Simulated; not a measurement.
# Levels of theory for the phonons of NaB (Fm-3m), part 2 of 3

Aim: how much do the phonons of NaB (Fm-3m) hang on the functional and the potentials, and what does each cost?

DFT PBEsol, scalar-relativistic, plane waves, PAW (the session's first sound run).

So far. Step 3 (Tight relaxation): The forces vanish by symmetry and the pressure is -0.004 GPa, within the tolerances set. The cell now holds 18.66 Å³/atom.

### 4. Phonons at this level, cutoff 420 eV, task phonons by linear response

Phonons at the base level, against which the other rungs are read.

input.yaml

```yaml
crystal:
  lattice:
    - [0.0, 2.6524525875, 2.6524525875]
    - [2.6524525875, 0.0, 2.6524525875]
    - [2.6524525875, 2.6524525875, 0.0]
  atoms:
    - { symbol: Na, position: [0.0, 0.0, 0.0] }
    - { symbol: B, position: [0.5, 0.5, 0.5] }
kpoints:
  mp_grid: { grid: [12, 12, 12] }
hamiltonian:
  xc: pbesol
scf:
  occupations: { method: methfessel_paxton, width: 0.15 }
output:
  eigenvalues: true
phonons:
  method: dfpt
  qmesh: [2, 2, 2]
  temperatures: { t_max: 1000, t_step: 50 }
  qpath:
    path:
      - [[0.0, 0.0, 0.0], [0.5, 0.0, 0.5], [0.625, 0.25, 0.625]]
      - [[0.375, 0.375, 0.75], [0.0, 0.0, 0.0], [0.5, 0.5, 0.5], [0.5, 0.25, 0.75], [0.5, 0.0, 0.5]]
    npoints: 10
```

Command:

```console
dft run input.yaml --threads 4 --pin off --max-ram 7168MiB --backend cpu --events-out ev --progress --plain --runs-dir out
```

Numbers of over 12 decimals in the logs are rounded to 6 here.

Log:

```text
[...]
Crystal: 2 atoms, lattice volume = 37.323 Å³
Basis set: ecut = 420 eV, 725 PW (Γ), exchange–correlation on 54×54×54 points (8 copies of the dense FFT grid, shifted against one another)
Bands: 10, of which v1, the nominal top of the filled ones, is band 6 counted from 1 (5 counted from 0)
Symmetry: 48 space group operations
k-points: 72 of 1728
[...]
SCF iter   1: F=—  HF=-1624.680083 eV  |F-HF|=—  |Δ(HF+E_count)|=         —  Δρ=3.16e-3  dr2=2.51e-3  ethr=1.77e-3  ⟨swp⟩=4.9  Hψ=3937  notcnv=0
[...]
SCF iter   8: F=-1624.678184 eV  HF=-1624.678184 eV  |F-HF|=1.36e-12  |Δ(HF+E_count)|=  6.80e-11  S|Δr|=    0.00e0  Δρ=7.95e-8  dr2=2.44e-12  ethr=1.00e-12  ⟨swp⟩=3.9  Hψ=2939  notcnv=0
SCF 1 converged in 8 iterations: F = -1624.678184 eV  dr2 = 2.44e-12
[...]
SCF iter   4: F=-1624.678184 eV  HF=-1624.678184 eV  |F-HF|=9.09e-13  |Δ(HF+E_count)|=  1.77e-11  S|Δr|=    0.00e0  Δρ=5.64e-8  dr2=6.04e-13  ethr=1.00e-12  ⟨swp⟩=1.0  Hψ=2099  notcnv=0
SCF 2 converged in 4 iterations: F = -1624.678184 eV  dr2 = 6.04e-13
phonons: the bands overlap, so this run is a metal and interpolates without the dipole-dipole term. If the crystal is really an insulator or semiconductor, its LO-TO splitting is missing
NSCF: frozen V_eff on 72 k-points
[...]
DFPT response loops at q = (0, 0, 0) (fractional): preconditioner auto → Kerker (q_TF=auto, 2.258 Å⁻¹) (partly filled bands, converged f_vac=0.000); β = 1.00, the filter's whole step (`scf.mixing.beta` (0.50) is not read by the response loops under this deck's `scf.mixing.preconditioner`; to damp them name `kerker` or `kerker_dos`, under which they read `scf.mixing.beta`, and type it under 1.00, their step now; both keys bind the ground state too); Broyden in place of MSR1
[...]
SCF converged after 8 iterations
[...]
Free energy (F): -1624.678184 eV
[...]
Internal energy: -1624.677152 eV  (E = F + TS)
E sigma→0 (E₀):  -1624.677926 eV
Entropy (-TS):   -0.001033 eV (-0.516 meV/atom)
Fermi energy:    2.880952 eV
[...]
--- Band table (eV; the first three rows and the last of 72) ---
[...]
--- Phonons (Γ-DFPT): 2 representative perturbations + reference (Σ response iterations 6) ---
  ASR residual: 8.094e-5 → 0.000e0 eV/Å²; symmetrization residual: 2.161e-6 eV/Å²
  ASR residual per site (eV/Å²): 8.09e-5 3.86e-5
  Γ frequencies (cm⁻¹): 0.00 0.00 0.00 305.82 305.82 305.82
--- Phonons (arbitrary-q DFPT): 3 irreducible q on the 2×2×2 mesh ---
  q = [0.0000, 0.0000, 0.0000] (star 1, of the zone-centre solve; hermiticity 1.71e-6, symmetrization 5.66e-13): -0.00 0.00 0.00 305.82 305.82 305.82
  q = [0.0000, 0.0000, -0.5000] (star 4, 2 solved perturbations on 476 of 1728 k-point pairs; hermiticity 1.01e-13, symmetrization 9.72e-13): -68.52 181.77 181.77 197.73 235.80 235.80
  q = [0.0000, -0.5000, -0.5000] (star 3, 4 solved perturbations in 886 linear systems a pass and spin channel, the states on 280 of 1728 k-point pairs; hermiticity 7.21e-7, symmetrization 7.81e-13): -206.40 -131.51 -131.51 283.28 304.86 304.86
  sum rule: each row above includes the acoustic sum rule's correction from the zone centre's row sums; it moved no ω² by more than (0.99 cm⁻¹)²
  mesh force constants: q→R imaginary residual 6.73e-17; ASR residual 8.094e-5 → 0.000e0 eV/Å²; symmetrization residual 2.220e-15 eV/Å²
  interpolated dispersion: 62 rows × 6 modes
  density of states and harmonic sums: on the 20×20×20 q-mesh, interpolated from the force constants of a 2×2×2 supercell (no non-analytic term)
  largest difference from the sums on the solved wave vectors: F 8.71e-2 eV, S 1.15e-4 and C_V 3.34e-5 eV/K
  zero-point energy: 0.059391 eV/cell   skipped modes (ω ≤ 0): 429, of them read as no rigid motion or as one in doubt: 426 (1.676e0 modes/cell left out, lowest -206.40 cm⁻¹)   left out of the sums: 2.79e-1 of the cell's modes: C_V's classical limit lies that fraction below 3 k_B per atom; for a crystal, a wire or a layer, F and S can be off by more, and a phonons.interpolated_qmesh denser along its periods is the remedy for the sampling
```

Run time: 21 s. Hardware: 4 threads of Arm Neoverse V1, shared host; peak memory 0.72 GiB; 80 s of CPU time.

Numbers from this step:

```
sum-rule residual before enforcement                    : 8.09e-5 eV/Å²
lowest frequency on the path                            : -206.4 cm⁻¹
point group                                             : m-3m
highest frequency on the path or at a solved wavevector : 305.8 cm⁻¹
highest optical mode at the zone centre (no LO-TO term) : 305.8 cm⁻¹
lowest optical zone-centre mode                         : 305.8 cm⁻¹
lowest mode on the q mesh (acoustic modes at Γ apart)   : -206.4 cm⁻¹
```

Patterns of degenerate modes are one choice out of their space. Modes at Γ, with each element's share of the kinetic energy:

```csv
mode,frequency (cm⁻¹),symmetry,Na %,B %
1,0.0,acoustic,68,32
2,0.0,acoustic,68,32
3,0.0,acoustic,68,32
4,305.8,T1u,32,68
5,305.8,T1u,32,68
6,305.8,T1u,32,68
```

Displacements in mode 4 (305.8 cm⁻¹), the largest set to 1:
```
Na1  0.13  0.03 -0.47
B2  -0.28 -0.06  1.00
```

Interpolated from a 2×2×2 q mesh, rough between the solved points. Phonon branches along the path, in cm⁻¹:

```csv
point,branch 1,branch 2,branch 3,branch 4,branch 5,branch 6
Γ,0,0,0,306,306,306
halfway,-90,-90,160,200,304,304
X,-206,-132,-132,283,305,305
halfway,-201,-123,-112,284,294,299
U,-185,-93,17,266,283,287
jump to K,-185,-93,17,266,283,287
halfway,-100,120,159,215,257,301
Γ,0,0,0,306,306,306
halfway,15,104,104,252,283,283
L,-68,182,182,198,236,236
halfway,-138,-49,186,194,268,278
W,-169,-169,185,203,292,292
halfway,-196,-142,-35,277,285,301
X,-206,-132,-132,283,305,305
```

The phonon branches as a text plot (rows in cm⁻¹):

```
    295 |***********************************            *********
    274 |  *      ****** ***     ***      ****       ****    * **
    252 |   *    *         **   **          * **   ***      *
    231 |       *            ***             *  ***
    210 |    ***            *   *             ***       ****
    188 |                    ***                 **********
    167 |    ***             ** *              ** **       *
    146 |                   *                 *
    124 |   *                  ***           *      *
    103 |                  * **  ***        *               *
     82 |  *                      **       *         *       *
     60 |       *           *       *     *
     39 | *                          *   *
     18 |                 *          *  *****
     -4 |*                            **
    -25 | *                          *       *
    -46 |  **            * *        *         **      *
    -68 |    **                   **            ***
    -89 |      *        * *      *                 *          *
   -110 |       **     ***     **                   *  *       *
   -132 |         ******     **                      ** *     ***
   -153 |                   *                          **  ***
   -174 |         **      **                             ***
   -196 |           ******                                  *****
         Γ           X  U|K            Γ         L        W     X
```

Acoustic zeros apart, the lowest mode solved is imaginary, 206.4i cm⁻¹, so the energy falls along it.

### 5. Relaxation at the next level, cutoff 420 eV, level LDA, PAW

LDA is the simplest rung. It overbinds, so a smaller cell is to be expected. The cell is relaxed at this level first, starting from the base cell; the level goes from PBEsol, PAW to LDA, PAW.

This step: DFT LDA, scalar-relativistic, plane waves, PAW.

input.yaml, the sections that differ from step 4:

```yaml
hamiltonian:
  xc: lda
output:
  forces: true
  stress: true
  eigenvalues: true
relax:
  adjacent_minimum: "off"
  f_tol: 0.001
  max_steps: 60
  cell: { stress_tol: 0.01 }
# crystal, kpoints, scf: as in step 4
# phonons: removed
```

Log:

```text
[...]
Crystal: 2 atoms, lattice volume = 37.323 Å³
Basis set: ecut = 420 eV, 725 PW (Γ)
Bands: 10, of which v1, the nominal top of the filled ones, is band 6 counted from 1 (5 counted from 0)
Symmetry: 48 space group operations
[...]
k-points: 72 of 1728
[...]
0.000000       0.000000      -0.000091
  P = ⅓ Tr σ = -0.0001 GPa (-0.001 kbar)
--- Band table (eV; the first three rows and the last of 72) ---
[...]
--- Relaxed structure (5 steps of the walk, 5 accepted, 2 SCFs on fresh bases) ---
[...]
cell:  # Å, volume = 35.2894 Å³
    - [0, 2.603384, 2.603384]
    - [2.603384, 0, 2.603384]
    - [2.603384, 2.603384, 0]
  atoms:
    - { symbol: Na, position: [0, 0, 0] }
    - { symbol: B, position: [0.5, 0.5, 0.5] }
[key lines of the parts left out:]
SCF converged after 7 iterations
Free energy (F): -1612.466306 eV
Fermi energy:    3.082853 eV
```

It took 3.7 s on 4 threads; peak memory 0.31 GiB.

The steps of the relaxation:

```csv
step,energy less that of the first step (eV),largest force component (eV/Å),pressure (GPa),volume (Å³)
1,0.0000,0.0000,-1.64,37.32
2,-0.0109,0.0000,-0.30,35.62
3,-0.0113,0.0000,0.03,35.27
4,-0.0113,0.0000,0.00,35.30
5*,-0.0109,0.0000,-0.01,35.30
6,-0.0109,0.0000,0.00,35.29
7*,-0.0109,0.0000,0.00,35.29
```

Relaxation steps marked * repeat the geometry before them on a plane-wave basis chosen anew for their cell, so energy and pressure can jump there.

The run keeps the 48 symmetry operations that it works with, so distortions that break them were not tested.

```csv
"conventional cell, symmetrised",before,after,change
a (Å),5.305,5.207,-1.8 %
b (Å),5.305,5.207,-1.8 %
c (Å),5.305,5.207,-1.8 %
volume (Å³/atom),18.66,17.64,-5.4 %
```

Final coordinates:

```cif
data_structure
_symmetry_space_group_name_H-M 'P 1'
_symmetry_Int_Tables_number 1
_cell_length_a 3.6817
_cell_length_b 3.6817
_cell_length_c 3.6817
_cell_angle_alpha 60.000
_cell_angle_beta 60.000
_cell_angle_gamma 60.000
_cell_volume 35.29
loop_
_atom_site_label
_atom_site_type_symbol
_atom_site_fract_x
_atom_site_fract_y
_atom_site_fract_z
_atom_site_occupancy
Na1 Na 0.00000 0.00000 0.00000 1
B2 B 0.50000 0.50000 0.50000 1
```

Numbers from this step:

- pressure: -9.13e-5 GPa
- volume per atom: 17.64 Å³

The volume is 17.64 Å³/atom, -5.4 % against the base level.

The cell shrank by 5.4 % in volume.

### 6. Phonons at this level, cutoff 420 eV, task phonons by linear response (run 2)

Phonons at this level's own cell.

input.yaml

```yaml
crystal:
  lattice:
    - [0.0, 2.6033843532, 2.6033843532]
    - [2.6033843532, 0.0, 2.6033843532]
    - [2.6033843532, 2.6033843532, 0.0]
  atoms:
    - { symbol: Na, position: [0.0, 0.0, 0.0] }
    - { symbol: B, position: [0.5, 0.5, 0.5] }
kpoints:
  mp_grid: { grid: [12, 12, 12] }
hamiltonian:
  xc: lda
scf:
  occupations: { method: methfessel_paxton, width: 0.15 }
output:
  eigenvalues: true
phonons:
  method: dfpt
  qmesh: [2, 2, 2]
  temperatures: { t_max: 1000, t_step: 50 }
  qpath:
    path:
      - [[0.0, 0.0, 0.0], [0.5, 0.0, 0.5], [0.625, 0.25, 0.625]]
      - [[0.375, 0.375, 0.75], [0.0, 0.0, 0.0], [0.5, 0.5, 0.5], [0.5, 0.25, 0.75], [0.5, 0.0, 0.5]]
    npoints: 10
```

Log:

```text
[...]
Crystal: 2 atoms, lattice volume = 35.289 Å³
Basis set: ecut = 420 eV, 701 PW (Γ), exchange–correlation on 50×50×50 points (8 copies of the dense FFT grid, shifted against one another)
Bands: 10, of which v1, the nominal top of the filled ones, is band 6 counted from 1 (5 counted from 0)
Symmetry: 48 space group operations
k-points: 72 of 1728
[...]
Entropy (-TS):   -0.002387 eV (-1.194 meV/atom)
Fermi energy:    3.082853 eV
[...]
--- Band table (eV; the first three rows and the last of 72) ---
[...]
ASR residual: 3.993e-6 → 0.000e0 eV/Å²; symmetrization residual: 2.183e-6 eV/Å²
  ASR residual per site (eV/Å²): 3.99e-6 2.38e-6
  Γ frequencies (cm⁻¹): 0.00 0.00 0.00 320.09 320.09 320.09
--- Phonons (arbitrary-q DFPT): 3 irreducible q on the 2×2×2 mesh ---
[...]
interpolated dispersion: 62 rows × 6 modes
[...]
[key lines of the parts left out:]
SCF converged after 7 iterations
Free energy (F): -1612.466306 eV
```

Run time: 20 s. Hardware: 4 threads; peak memory 0.67 GiB; 77 s of CPU time.

The highest optical mode at the zone centre (no LO-TO term) is 320.1 cm⁻¹, +14.3 cm⁻¹ against the base run, at a volume -5.4 % from the base. Acoustic zeros apart, the lowest mode solved is imaginary, 218.7i cm⁻¹, so the energy falls along it.

### 7. Relaxation at the next level, cutoff 420 eV, level PBE, PAW

PBE is the common GGA; it tends to give cells a little large. The cell is relaxed at this level first, starting from the base cell; the level goes from PBEsol, PAW to PBE, PAW.

This step: DFT PBE, scalar-relativistic, plane waves, PAW.

input.yaml

```yaml
crystal:
  lattice:
    - [0.0, 2.6524525875, 2.6524525875]
    - [2.6524525875, 0.0, 2.6524525875]
    - [2.6524525875, 2.6524525875, 0.0]
  atoms:
    - { symbol: Na, position: [0.0, 0.0, 0.0] }
    - { symbol: B, position: [0.5, 0.5, 0.5] }
kpoints:
  mp_grid: { grid: [12, 12, 12] }
hamiltonian:
  xc: pbe
scf:
  occupations: { method: methfessel_paxton, width: 0.15 }
output:
  forces: true
  stress: true
  eigenvalues: true
relax:
  adjacent_minimum: "off"
  f_tol: 0.001
  max_steps: 60
  cell: { stress_tol: 0.01 }
```

Log:

```text
[...]
Crystal: 2 atoms, lattice volume = 37.323 Å³
Basis set: ecut = 420 eV, 725 PW (Γ), exchange–correlation on 54×54×54 points (8 copies of the dense FFT grid, shifted against one another)
Bands: 10, of which v1, the nominal top of the filled ones, is band 6 counted from 1 (5 counted from 0)
Symmetry: 48 space group operations
[...]
k-points: 72 of 1728
[...]
0.000000       0.000000       0.000208
  P = ⅓ Tr σ = 0.0002 GPa (0.002 kbar)
--- Band table (eV; the first three rows and the last of 72) ---
[...]
--- Relaxed structure (5 steps of the walk, 5 accepted, 2 SCFs on fresh bases) ---
[...]
cell:  # Å, volume = 38.8966 Å³
    - [0, 2.689225, 2.689225]
    - [2.689225, 0, 2.689225]
    - [2.689225, 2.689225, 0]
  atoms:
    - { symbol: Na, position: [0, 0, 0] }
    - { symbol: B, position: [0.5, 0.5, 0.5] }
[key lines of the parts left out:]
SCF converged after 7 iterations
Free energy (F): -1638.624706 eV
Fermi energy:    2.687998 eV
```

Elapsed: 4 s, on 4 threads; peak memory 0.32 GiB.

Step by step:

```csv
step,energy less that of the first step (eV),largest force component (eV/Å),pressure (GPa),volume (Å³)
1,0.0000,0.0000,1.19,37.32
2,-0.0052,0.0000,0.21,38.59
3,-0.0053,0.0000,0.01,38.86
4,-0.0053,0.0000,0.00,38.88
5*,-0.0056,0.0000,0.01,38.88
6,-0.0056,0.0000,0.00,38.90
7*,-0.0056,0.0000,0.00,38.90
```

Relaxation steps marked * repeat the geometry before them on a plane-wave basis chosen anew for their cell, so energy and pressure can jump there.

Forces are held to the 48 operations that the run works with; a distortion that breaks them can't arise in this run.

```csv
"conventional cell, symmetrised",before,after,change
a (Å),5.305,5.378,+1.4 %
b (Å),5.305,5.378,+1.4 %
c (Å),5.305,5.378,+1.4 %
volume (Å³/atom),18.66,19.45,+4.2 %
```

Final coordinates:

```
Na B
1.0
     0.00000    2.68922    2.68922
     2.68922    0.00000    2.68922
     2.68922    2.68922    0.00000
Na B
1 1
Direct
  0.00000 0.00000 0.00000
  0.50000 0.50000 0.50000
```

The volume is 19.45 Å³/atom, +4.2 % against the base level.

### 8. Phonons at this level, cutoff 420 eV, task phonons by linear response (run 3)

Phonons at this level's own cell.

input.yaml

```yaml
crystal:
  lattice:
    - [0.0, 2.689224764, 2.689224764]
    - [2.689224764, 0.0, 2.689224764]
    - [2.689224764, 2.689224764, 0.0]
  atoms:
    - { symbol: Na, position: [0.0, 0.0, 0.0] }
    - { symbol: B, position: [0.5, 0.5, 0.5] }
kpoints:
  mp_grid: { grid: [12, 12, 12] }
hamiltonian:
  xc: pbe
scf:
  occupations: { method: methfessel_paxton, width: 0.15 }
output:
  eigenvalues: true
phonons:
  method: dfpt
  qmesh: [2, 2, 2]
  temperatures: { t_max: 1000, t_step: 50 }
  qpath:
    path:
      - [[0.0, 0.0, 0.0], [0.5, 0.0, 0.5], [0.625, 0.25, 0.625]]
      - [[0.375, 0.375, 0.75], [0.0, 0.0, 0.0], [0.5, 0.5, 0.5], [0.5, 0.25, 0.75], [0.5, 0.0, 0.5]]
    npoints: 10
```

Log:

```text
[...]
Crystal: 2 atoms, lattice volume = 38.897 Å³
Basis set: ecut = 420 eV, 749 PW (Γ), exchange–correlation on 54×54×54 points (8 copies of the dense FFT grid, shifted against one another)
Bands: 10, of which v1, the nominal top of the filled ones, is band 6 counted from 1 (5 counted from 0)
Symmetry: 48 space group operations
k-points: 72 of 1728
[...]
Entropy (-TS):   0.000303 eV (0.152 meV/atom)
Fermi energy:    2.687998 eV
[...]
--- Band table (eV; the first three rows and the last of 72) ---
[...]
ASR residual: 2.420e-5 → 0.000e0 eV/Å²; symmetrization residual: 2.071e-6 eV/Å²
  ASR residual per site (eV/Å²): 2.42e-5 1.56e-5
  Γ frequencies (cm⁻¹): 0.00 0.00 0.00 291.56 291.56 291.56
--- Phonons (arbitrary-q DFPT): 3 irreducible q on the 2×2×2 mesh ---
[...]
interpolated dispersion: 62 rows × 6 modes
[...]
[key lines of the parts left out:]
SCF converged after 8 iterations
Free energy (F): -1638.624706 eV
```

Wall time 22 s (4 threads); peak memory 0.73 GiB.

Patterns of degenerate modes are one choice out of their space. The modes at Γ (shares of kinetic energy by element, %):

```csv
mode,frequency (cm⁻¹),symmetry,Na %,B %
1,0.0,acoustic,68,32
2,0.0,acoustic,68,32
3,0.0,acoustic,68,32
4,291.6,T1u,32,68
5,291.6,T1u,32,68
6,291.6,T1u,32,68
```

The highest optical mode at the zone centre (no LO-TO term) is 291.6 cm⁻¹, -14.3 cm⁻¹ against the base run, at a volume +4.2 % from the base. Acoustic zeros apart, the lowest mode solved is imaginary, 188.0i cm⁻¹, so the energy falls along it.

### 9. Relaxation at the next level, cutoff 420 eV, level RPBE, PAW

RPBE binds more weakly than PBE, so it marks the soft end of the GGA family. The cell is relaxed at this level first, starting from the base cell; the level goes from PBEsol, PAW to RPBE, PAW.

This step: DFT RPBE, scalar-relativistic, plane waves, PAW.

input.yaml

```yaml
crystal:
  lattice:
    - [0.0, 2.6524525875, 2.6524525875]
    - [2.6524525875, 0.0, 2.6524525875]
    - [2.6524525875, 2.6524525875, 0.0]
  atoms:
    - { symbol: Na, position: [0.0, 0.0, 0.0] }
    - { symbol: B, position: [0.5, 0.5, 0.5] }
kpoints:
  mp_grid: { grid: [12, 12, 12] }
hamiltonian:
  xc: rpbe
scf:
  occupations: { method: methfessel_paxton, width: 0.15 }
output:
  forces: true
  stress: true
  eigenvalues: true
relax:
  adjacent_minimum: "off"
  f_tol: 0.001
  max_steps: 60
  cell: { stress_tol: 0.01 }
```

Log:

```text
[...]
Crystal: 2 atoms, lattice volume = 37.323 Å³
Basis set: ecut = 420 eV, 725 PW (Γ), exchange–correlation on 54×54×54 points (8 copies of the dense FFT grid, shifted against one another)
Bands: 10, of which v1, the nominal top of the filled ones, is band 6 counted from 1 (5 counted from 0)
Symmetry: 48 space group operations
[...]
k-points: 72 of 1728
[...]
0.000000       0.000000       0.001023
  P = ⅓ Tr σ = 0.0010 GPa (0.010 kbar)
--- Band table (eV; the first three rows and the last of 72) ---
[...]
--- Relaxed structure (5 steps of the walk, 5 accepted, 2 SCFs on fresh bases) ---
[...]
cell:  # Å, volume = 41.2130 Å³
    - [0, 2.741584, 2.741584]
    - [2.741584, 0, 2.741584]
    - [2.741584, 2.741584, 0]
  atoms:
    - { symbol: Na, position: [0, 0, 0] }
    - { symbol: B, position: [0.5, 0.5, 0.5] }
[key lines of the parts left out:]
SCF converged after 7 iterations
Free energy (F): -1642.487108 eV
Fermi energy:    2.477580 eV
```

Elapsed: 4.1 s, on 4 threads; peak memory 0.32 GiB.

The steps of the relaxation:

```csv
step,energy less that of the first step (eV),largest force component (eV/Å),pressure (GPa),volume (Å³)
1,0.0000,0.0000,2.79,37.32
2,-0.0290,0.0000,0.49,40.33
3,-0.0301,0.0000,0.06,41.05
4,-0.0301,0.0000,0.00,41.16
5*,-0.0311,0.0000,0.03,41.16
6,-0.0311,0.0000,0.00,41.21
7*,-0.0311,0.0000,0.00,41.21
```

Relaxation steps marked * repeat the geometry before them on a plane-wave basis chosen anew for their cell, so energy and pressure can jump there.

The run keeps the 48 symmetry operations that it works with, so distortions that break them were not tested.

```csv
"conventional cell, symmetrised",before,after,change
a (Å),5.305,5.483,+3.4 %
b (Å),5.305,5.483,+3.4 %
c (Å),5.305,5.483,+3.4 %
volume (Å³/atom),18.66,20.61,+10.4 %
```

Final coordinates:

```
Na B
1.0
     0.00000    2.74158    2.74158
     2.74158    0.00000    2.74158
     2.74158    2.74158    0.00000
Na B
1 1
Direct
  0.00000 0.00000 0.00000
  0.50000 0.50000 0.50000
```

The volume is 20.61 Å³/atom, +10.4 % against the base level.

The cell grew by 10.4 % in volume.

(Part 2 of 3 ends here.)

[Logs are printed without paths, hosts, clocks, repeated set-up lines and the standing remarks that a program may print on its own settings, such as how far it seeks lower states.]

[Hosts, paths, dates, database ids (printed as entryN), source tags and the programs' standing remarks are cut or masked in the printed files.]
